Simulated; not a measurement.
# The valence band of HfSiO4 as photoemission sees it, part 3 of 3

What would valence photoemission of HfSiO4 look like, and what sets its shape?

DFT, PBE, plane-wave PAW, default files, scalar-relativistic (the session's first sound run).

So far. Step 3 (With spin–orbit coupling): At this level the gap is 5.44 eV on the path. Step 4 (With r²SCAN): At this level the gap is 6.02 eV on the path.

## 5. With LDA

This step: DFT, LDA, plane-wave PAW, default files, scalar-relativistic.

The run is repeated with LDA on the same cell, to see how much the levels hang on the functional.

input.yaml reads:

```yaml
crystal:
  lattice:
    - [-3.28625, 3.28625, 2.9816]
    - [3.28625, -3.28625, 2.9816]
    - [3.28625, 3.28625, -2.9816]
  atoms:
    - { symbol: Hf, position: [0.0, 0.0, 0.0] }
    - { symbol: Hf, position: [0.75, 0.25, 0.5] }
    - { symbol: Si, position: [0.5, 0.5, 0.0] }
    - { symbol: Si, position: [0.25, 0.75, 0.5] }
    - { symbol: O, position: [0.6802, 0.4957, 0.8155] }
    - { symbol: O, position: [0.2457, 0.9302, 0.3155] }
    - { symbol: O, position: [0.6802, 0.8647, 0.1845] }
    - { symbol: O, position: [0.6147, 0.9302, 0.6845] }
    - { symbol: O, position: [0.0698, 0.3853, 0.3155] }
    - { symbol: O, position: [0.5043, 0.3198, 0.1845] }
    - { symbol: O, position: [0.0698, 0.7543, 0.6845] }
    - { symbol: O, position: [0.1353, 0.3198, 0.8155] }
kpoints:
  mp_grid: { grid: [6, 6, 6] }
  band_path:
    path:
      - [[0.0, 0.0, 0.0], [0.0, 0.0, 0.5], [-0.5, 0.5, 0.5], [0.0, 0.0, 0.0], [0.455796, 0.455796, -0.455796]]
      - [[-0.455796, 0.544204, 0.455796], [-0.5, 0.5, 0.5]]
      - [[0.0, 0.0, 0.5], [0.25, 0.25, 0.25], [0.0, 0.5, 0.0], [0.0, 0.0, 0.0]]
    npoints: 11
scf:
  occupations: { method: fermi_dirac, width: 0.02 }
  n_extra_bands: 28
hamiltonian:
  xc: lda
  pseudopotentials: { kind: paw }
output:
  forces: true
  stress: true
  dos:
    projected: true
    de: 0.05
    e_range: [-30, 12]
    nscf_kmesh: { grid: [10, 10, 10] }
  fatbands: true
```

The run is started by

```console
> dft run input.yaml --threads 4 --pin off --max-ram 12288MiB --backend cpu --events-out ev --progress --plain --runs-dir out
```

Numbers of over 12 decimals in the logs are rounded to 6 here.

The log of the run:

```text
[...]
Crystal: 12 atoms, lattice volume = 128.798 Å³
Basis set: ecut = 420 eV, 2513 PW (Γ)
Bands: 82, of which v1, the nominal top of the filled ones, is band 54 counted from 1 (53 counted from 0)
Symmetry: 16 space group operations
[...]
k-points: 30 of 216
[...]
SCF iter   1: F=—  HF=-36632.486836 eV  |F-HF|=—  |Δ(HF+E_count)|=         —  Δρ=1.88e-2  dr2=4.27e-1  ethr=1.77e-3  ⟨swp⟩=6.1  Hψ=10703  notcnv=0  defer=105
[...]
SCF iter   7: F=-36632.372658 eV  HF=-36632.372659 eV  |F-HF|=2.92e-8  |Δ(HF+E_count)|=   4.24e-8  Δρ=5.65e-6  dr2=5.80e-8  ethr=9.26e-11  ⟨swp⟩=9.5  Hψ=13922  notcnv=0
SCF 1 converged in 7 iterations: F = -36632.372658 eV  dr2 = 5.80e-8
[...]
SCF converged after 7 iterations
Free energy (F): -36632.372658 eV
[...]
Internal energy: -36632.372658 eV  (E = F + TS)
E sigma→0 (E₀):  -36632.372658 eV
Fermi energy:    12.329520 eV
[...]
--- Forces (eV/Å), atoms counted from 1 ---
  atom   1  Hf    -0.00000000    -0.00000000    -0.00000000
  atom   2  Hf     0.00000000     0.00000000     0.00000000
  atom   3  Si     0.00000000     0.00000000     0.00000000
  atom   4  Si    -0.00000000     0.00000000    -0.00000000
  atom   5  O     -0.18648093    -0.00000000     0.27306186
  atom   6  O      0.00000000    -0.18648093     0.27306186
  atom   7  O      0.18648093    -0.00000000     0.27306186
  atom   8  O      0.00000000     0.18648093     0.27306186
  atom   9  O     -0.18648093    -0.00000000    -0.27306186
  atom  10  O     -0.00000000     0.18648093    -0.27306186
  atom  11  O      0.18648093    -0.00000000    -0.27306186
  atom  12  O     -0.00000000    -0.18648093    -0.27306186
  max |Σ_I F_I| component: 5.38e-17 eV/Å
--- Stress (GPa, compression-positive) ---
       -4.801900       0.000000       0.000000
        0.000000      -4.801900      -0.000000
        0.000000      -0.000000      -5.143532
  P = ⅓ Tr σ = -4.9158 GPa (-49.158 kbar)
--- Band table (eV; the first three rows and the last of 30) ---
  k-point 0: bands = [... 50 lower, 9.1380, 9.1380, 9.1623, 9.7154, 15.3862, 15.6637, 15.7846, 15.8694, ... 24 higher]
  k-point 1: bands = [... 50 lower, 8.9273, 9.0187, 9.1745, 9.5963, 15.2792, 15.4210, 15.7738, 15.8429, ... 24 higher]
  k-point 2: bands = [... 50 lower, 8.8367, 8.9404, 9.1093, 9.3182, 15.0929, 15.0986, 15.8445, 15.8951, ... 24 higher]
  k-point 29: bands = [... 50 lower, 8.6156, 8.6156, 8.8308, 8.8308, 15.8687, 15.8687, 16.2872, 16.2872, ... 24 higher]
```

Elapsed: 16 s, on 4 threads of Intel Xeon Platinum 8559C (Emerald Rapids), shared host; peak memory 0.91 GiB.

Numbers from this step:

| Item | Value |
| --- | --- |
| free energy | -36632.3727 eV |
| Fermi energy | 12.33 eV |
| pressure | -4.916 GPa |
| gap on the k-mesh | 5.277 eV |
| gap on the path | 5.263 eV |
| least direct gap on the path | 5.651 eV |

Electronic bands along the path, in eV, zero at the valence-band maximum; v1 is the highest filled band, c1 the lowest empty one:

```csv
point,v4,v3,v2,v1,c1,c2,c3
Γ,-0.58,-0.58,-0.55,0.00,5.67,5.95,6.07
0.45 of the way,-0.84,-0.71,-0.56,-0.21,5.50,5.57,6.06
X,-0.93,-0.93,-0.60,-0.60,5.28,5.28,6.43
0.55 of the way,-1.11,-1.11,-0.80,-0.80,5.76,5.76,6.56
M,-1.10,-1.10,-0.89,-0.89,6.15,6.15,6.57
0.55 of the way,-0.87,-0.74,-0.56,-0.47,5.58,5.61,6.00
Γ,-0.58,-0.58,-0.55,0.00,5.67,5.95,6.07
0.45 of the way,-0.89,-0.29,-0.29,-0.13,5.72,6.23,6.33
Z,-1.03,-1.03,-0.83,-0.83,6.06,6.24,6.46
jump to Z0,-1.03,-1.03,-0.83,-0.83,6.06,6.24,6.46
0.45 of the way,-1.07,-1.07,-0.87,-0.87,6.10,6.20,6.50
M,-1.10,-1.10,-0.89,-0.89,6.15,6.15,6.57
jump to X,-0.93,-0.93,-0.60,-0.60,5.28,5.28,6.43
0.45 of the way,-0.97,-0.97,-0.55,-0.55,5.27,5.27,6.54
P,-1.14,-1.14,-0.51,-0.51,5.29,5.29,6.68
0.45 of the way,-1.04,-0.77,-0.54,-0.33,5.33,5.51,6.56
N,-0.95,-0.84,-0.27,-0.19,5.55,5.71,6.50
0.45 of the way,-0.72,-0.63,-0.34,-0.13,5.56,5.81,6.16
Γ,-0.58,-0.58,-0.55,0.00,5.67,5.95,6.07
```

Of the projections kept (Hf s, Hf d, Hf f, Si s, Si p, O s, O p, not projected), the largest for each band there; the rest of the weight can lie on other orbitals:

```csv
point,v4,v3,v2,v1,c1,c2,c3
Γ,O p 0.96,O p 0.96,O p 0.99,O p 0.99,Hf d 0.94,Hf d 0.65,Hf s 0.39
X,O p 0.95,O p 0.95,O p 0.98,O p 0.98,Hf d 0.71,Hf d 0.71,Hf d 0.69
M,O p 0.96,O p 0.96,O p 0.96,O p 0.96,Hf d 0.79,Hf d 0.79,Hf d 0.65
Γ,O p 0.96,O p 0.96,O p 0.99,O p 0.99,Hf d 0.94,Hf d 0.65,Hf s 0.39
Z,O p 0.96,O p 0.96,O p 0.96,O p 0.96,Hf d 0.80,Hf d 0.77,Hf d 0.67
Z0,O p 0.96,O p 0.96,O p 0.96,O p 0.96,Hf d 0.80,Hf d 0.77,Hf d 0.67
```

This run's widths, added to any smearing of the DOS itself: Gaussian 0.1 eV, Lorentzian 0.05 eV plus 0.08 an eV of depth. Table of intensity by binding energy, zero at the valence-band maximum; values in % of the maximum within 13 eV:

```csv
binding energy (eV),21.2 eV,60 eV,1486.7 eV,5414.7 eV,9251.7 eV
-1,1.28,1.33,0.174,0.221,0.279
0,9.61,9.83,0.268,0.365,0.494
1,97.0,96.8,1.15,2.38,3.93
2,65.9,62.7,1.20,3.07,5.31
3,60.5,56.0,1.40,3.81,6.66
4,44.5,40.8,1.36,3.42,5.84
5,39.0,36.2,1.53,3.54,6.03
6,19.2,19.2,1.65,2.98,4.78
7,12.7,12.6,2.24,3.31,4.74
8,2.45,3.67,3.89,4.12,4.42
9,0.957,4.85,11.9,12.0,12.1
10,-,27.3,83.4,83.4,83.4
11,-,8.03,23.1,23.2,23.3
12,-,2.49,5.61,5.80,6.03
13,-,1.69,2.49,2.77,3.12
14,-,1.90,1.52,2.01,2.64
15,-,3.42,1.32,2.43,3.83
16,-,10.7,2.29,6.04,10.8
17,-,15.6,2.96,8.56,15.7
18,-,9.38,1.83,5.38,10.1
19,-,4.45,0.959,2.67,4.99
20,-,1.77,0.472,1.12,1.99
```

Spectra as before, but with a recipe of its own (widths, and in some runs the light), which changes peak heights and what is resolved: Gaussian 0.1 eV, Lorentzian 0.05 eV plus 0.08 times the binding energy, unpolarised light, analyser at 54.7°, Fermi edge at 300 K; some photon energies differ too.

Side by side:

```csv
quantity,this run,base run,difference
gap on the path (eV),5.2635,5.4493,-0.186
least direct gap on the path (eV),5.6511,5.8277,-0.177
gap on the k-mesh (eV),5.2775,5.4638,-0.186
```

One result that differs is the gap on the k-mesh, 5.28 eV against 5.46 eV.

At this level the gap is 5.26 eV on the path.

## 6. Another try

In this try the input is made faulty on purpose, to show what that does.

This step: DFT, PBE, plane-wave PAW, default files, scalar-relativistic; changed: crystal.lattice = [[-6.2101124, 6.2101124, 5.63440734], [6.2101124, -6.2101124, 5.63440734], [6.2101124, 6.2101124, -5.63440734]], scf.max_iter = 60.

The cell differs from the one that the last finished run ended in (a 5.522 → 10.434 Å, b 5.522 → 10.434 Å, c 5.522 → 10.434 Å).

Changes to input.yaml since step 5:

```diff
@@ -2,5 +2,5 @@
   lattice:
-    - [-3.28625, 3.28625, 2.9816]
-    - [3.28625, -3.28625, 2.9816]
-    - [3.28625, 3.28625, -2.9816]
+    - [-6.2101124, 6.2101124, 5.63440734]
+    - [6.2101124, -6.2101124, 5.63440734]
+    - [6.2101124, 6.2101124, -5.63440734]
   atoms:
@@ -20,8 +20,2 @@
   mp_grid: { grid: [6, 6, 6] }
-  band_path:
-    path:
-      - [[0.0, 0.0, 0.0], [0.0, 0.0, 0.5], [-0.5, 0.5, 0.5], [0.0, 0.0, 0.0], [0.455796, 0.455796, -0.455796]]
-      - [[-0.455796, 0.544204, 0.455796], [-0.5, 0.5, 0.5]]
-      - [[0.0, 0.0, 0.5], [0.25, 0.25, 0.25], [0.0, 0.5, 0.0], [0.0, 0.0, 0.0]]
-    npoints: 11
 scf:
@@ -29,4 +23,5 @@
   n_extra_bands: 28
+  max_iter: 60
 hamiltonian:
-  xc: lda
+  xc: pbe
   pseudopotentials: { kind: paw }
@@ -40,2 +35 @@
     nscf_kmesh: { grid: [10, 10, 10] }
-  fatbands: true
```

The log of the run:

```text
[...]
Crystal: 12 atoms, lattice volume = 869.175 Å³
Basis set: ecut = 420 eV, 16987 PW (Γ), exchange–correlation on 144×144×144 points (8 copies of the dense FFT grid, shifted against one another)
Bands: 82, of which v1, the nominal top of the filled ones, is band 54 counted from 1 (53 counted from 0)
Symmetry: 16 space group operations
[...]
k-points: 30 of 216
[...]
SCF iter   1: F=—  HF=-37194.323701 eV  |F-HF|=—  |Δ(HF+E_count)|=         —  Δρ=1.11e-2  dr2=6.93e0  ethr=1.77e-3  ⟨swp⟩=6.1  Hψ=9453  notcnv=0  defer=82
[...]
SCF iter  15: F=-37193.878014 eV  HF=-37193.878014 eV  |F-HF|=5.81e-9  |Δ(HF+E_count)|=   3.52e-8  Δρ=1.80e-6  dr2=3.97e-8  ethr=9.26e-11  ⟨swp⟩=13.2  Hψ=11173  notcnv=0
SCF 1 converged in 15 iterations: F = -37193.878014 eV  dr2 = 3.97e-8
[...]
SCF converged after 15 iterations
Free energy (F): -37193.878014 eV
[...]
Internal energy: -37193.711872 eV  (E = F + TS)
E sigma→0 (E₀):  -37193.794943 eV
Entropy (-TS):   -0.166142 eV (-13.845 meV/atom)
Fermi energy:    -3.673305 eV
[...]
--- Forces (eV/Å), atoms counted from 1 ---
  atom   1  Hf    -0.00000000     0.00000000     0.00000000
  atom   2  Hf     0.00000000     0.00000000     0.00000000
  atom   3  Si     0.00000000     0.00000000     0.00000000
  atom   4  Si     0.00000000     0.00000000     0.00000000
  atom   5  O      0.65159188    -0.00000000    -0.41084823
  atom   6  O      0.00000000     0.65159188    -0.41084823
  atom   7  O     -0.65159188     0.00000000    -0.41084823
  atom   8  O     -0.00000000    -0.65159188    -0.41084823
  atom   9  O      0.65159188     0.00000000     0.41084823
  atom  10  O      0.00000000    -0.65159188     0.41084823
  atom  11  O     -0.65159188     0.00000000     0.41084823
  atom  12  O      0.00000000     0.65159188     0.41084823
  max |Σ_I F_I| component: 5.00e-16 eV/Å
--- Stress (GPa, compression-positive) ---
       -4.118673       0.000000       0.000000
        0.000000      -4.118673      -0.000000
        0.000000       0.000000      -4.884425
  P = ⅓ Tr σ = -4.3739 GPa (-43.739 kbar)
--- Band table (eV; the first three rows and the last of 30) ---
  k-point 0: bands = [... 50 lower, -3.7078, -3.6956, -3.6956, -3.6907, -3.6769, -3.6601, -3.5125, -3.3781, ... 24 higher]
  k-point 1: bands = [... 50 lower, -3.7096, -3.6958, -3.6945, -3.6869, -3.6775, -3.6633, -3.5074, -3.3915, ... 24 higher]
  k-point 2: bands = [... 50 lower, -3.6979, -3.6971, -3.6917, -3.6856, -3.6784, -3.6706, -3.4983, -3.4609, ... 24 higher]
  k-point 29: bands = [... 50 lower, -3.7190, -3.7190, -3.7000, -3.7000, -3.6904, -3.6904, -3.5683, -3.5683, ... 24 higher]
```

The job ended after 66 s (4 threads; peak memory 3.9 GiB).

Residual by cycle:

cycle, log10 residual and a bar from the least value:
```
        1        0.8 ########################
        2        2.8 ##############################
        4        0.0 ######################
        5       -0.5 ####################
        6       -0.3 #####################
        7       -0.4 #####################
        9       -1.8 ################
       10       -3.0 #############
       11       -3.2 ############
       12       -3.9 ##########
       14       -6.0 ####
       15       -7.4
```

The run finished. A setting was moved off its sound value on purpose, so it serves as a test and not as the result.

The fault put into the input: a lattice typed in bohr (crystal.lattice).

Side by side:

```csv
quantity,this run,sound run,difference
free energy (eV),-37193.88,-37271.66,77.8
energy at zero smearing (eV),-37193.79,-37271.66,77.9
Fermi energy (eV),-3.6733,12.791,-16.5
pressure (GPa),-4.3739,7.4970,-11.9
share of occupied states in no projected shell (of the occupied states in the window),0.0035,0.006,-0.0025
```

The pressure changes sign: -4.37 GPa against 7.50 GPa.

## 7. Outcome

* least gap on the mesh and the path: 5.45 eV
* strongest listed peak within 13 eV of the zero, at 1486.7 eV: 10.2 eV binding, mostly Hf 4f
* strongest listed peak within 13 eV of the zero, at 21.2 eV: 0.9 eV binding, mostly O 2p
* Hf 5d centre of the filled part: -6.15 eV (2.1 states an atom)
* Hf 4f centre of the filled part: -10.18 eV (14.0 states an atom)
* PBE (17 s on 4 threads): gap 5.45 eV, highest Al Kα peak within 13 eV at 10.2 eV (Hf 4f)
* spin–orbit (4 min on 4 threads): gap 5.44 eV, highest Al Kα peak within 13 eV at 9.3 eV (Hf 4f)
* r²SCAN (25 s on 4 threads): gap 6.02 eV, highest Al Kα peak within 13 eV at 10.3 eV (Hf 4f)
* LDA (16 s on 4 threads): gap 5.26 eV, highest Al Kα peak within 13 eV at 10.2 eV (Hf 4f)

In words: HfSiO4 is an insulator or semiconductor at the base level (gap 5.45 eV), and its valence spectrum changes with photon energy as the shells' cross sections do. At 21.2 eV the valence spectrum has its highest listed peaks within 8.75 eV at 0.9 eV (O 2p), 2.2 eV (O 2p), 2.8 eV (O 2p), 3.4 eV (O 2p) and 4.5 eV (O 2p). At 1486.7 eV the valence spectrum has its highest listed peak within 13 eV at 10.2 eV (Hf 4f). The shell named is the one with most of the intensity, cross sections included, not always the one with most states there. With spin-orbit coupling on, the gap on the path stays within 0.02 eV. With r²SCAN, the gap on the path moves from 5.45 to 6.02 eV. With LDA, the gap on the path moves from 5.45 to 5.26 eV. At 21.2 eV the area is led by O 2p (87 %), at 5950 eV by Hf 4f (76 %), a shell that the model's window at 21.2 eV leaves out. Kohn–Sham levels aren't quasiparticle energies, so peak positions are approximate. Semilocal functionals underbind filled localised shells, so the Hf 4f peak should lie deeper in a measurement, and spin–orbit coupling splits d and f lines of heavy atoms. Each run has its own recipe for the spectra (widths, photon energies, in some runs the light), so peak heights and places can differ between runs for that reason too. Semilocal Kohn–Sham gaps are too small as a rule.

[Logs are printed without paths, hosts, clocks, repeated set-up lines and the standing remarks that a program may print on its own settings, such as how far it seeks lower states.]

[Hosts, paths, dates, database ids (printed as entryN), source tags and the programs' standing remarks are cut or masked in the printed files.]

[Maps of the electrostatic potential energy from the program leave out the sawtooth potential of an applied field or a dipole correction, so their vacuum need not be flat; work functions include it.]

[Peak lists hold at most the 14 tallest peaks of each spectrum; further lines can be left out.]
